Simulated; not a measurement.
# Calculated records

**YF3 (Pnma): relaxation for a chemical potential**

It takes space group Pnma (No. 62, orthorhombic). The conventional cell has a = 6.330 Å, b = 6.840 Å, c = 4.369 Å, α = 90.00°, β = 90.00°, γ = 90.00°. Nearest to Y lie 9 F at 2.28 to 2.51 Å. F has 3 Y at 2.28 to 2.30 Å nearest. Nearest to F lie 3 Y at 2.28 to 2.51 Å. Farther neighbours and most contacts between anions are not listed.

```
method                                            : plane-wave PAW DFT, PBEsol; relaxation of a reference phase for chemical potentials; PAW set soft_1
program                                           : unnamed code
settings                                          : cutoff 420 eV, 4×4×6 k-mesh, smearing width 0.01 eV, PAW set soft 1
cost                                              : 1 run, 43 s in all on 8 threads of Arm Neoverse V1, shared host (the runs of this entry)
formation energy from Y (hcp) and F (F2 molecule) : -4.157 eV/atom
volume per atom, start and end                    : 11.92 and 11.82 Å³
cell vectors at the end, lengths                  : 6.330, 6.840, 4.369 Å
```

The cell shrank by 0.8 % in volume. From the first step to the last the energy fell by 0.013 eV, across changes of basis, and the largest move was 0.017 Å (F9 and 3 other atoms alike).

[Logs are printed without paths, hosts, clocks, repeated set-up lines and the standing remarks that a program may print on its own settings, such as how far it seeks lower states.]

[Hosts, paths, dates, database ids (printed as entryN), source tags and the programs' standing remarks are cut or masked in the printed files.]
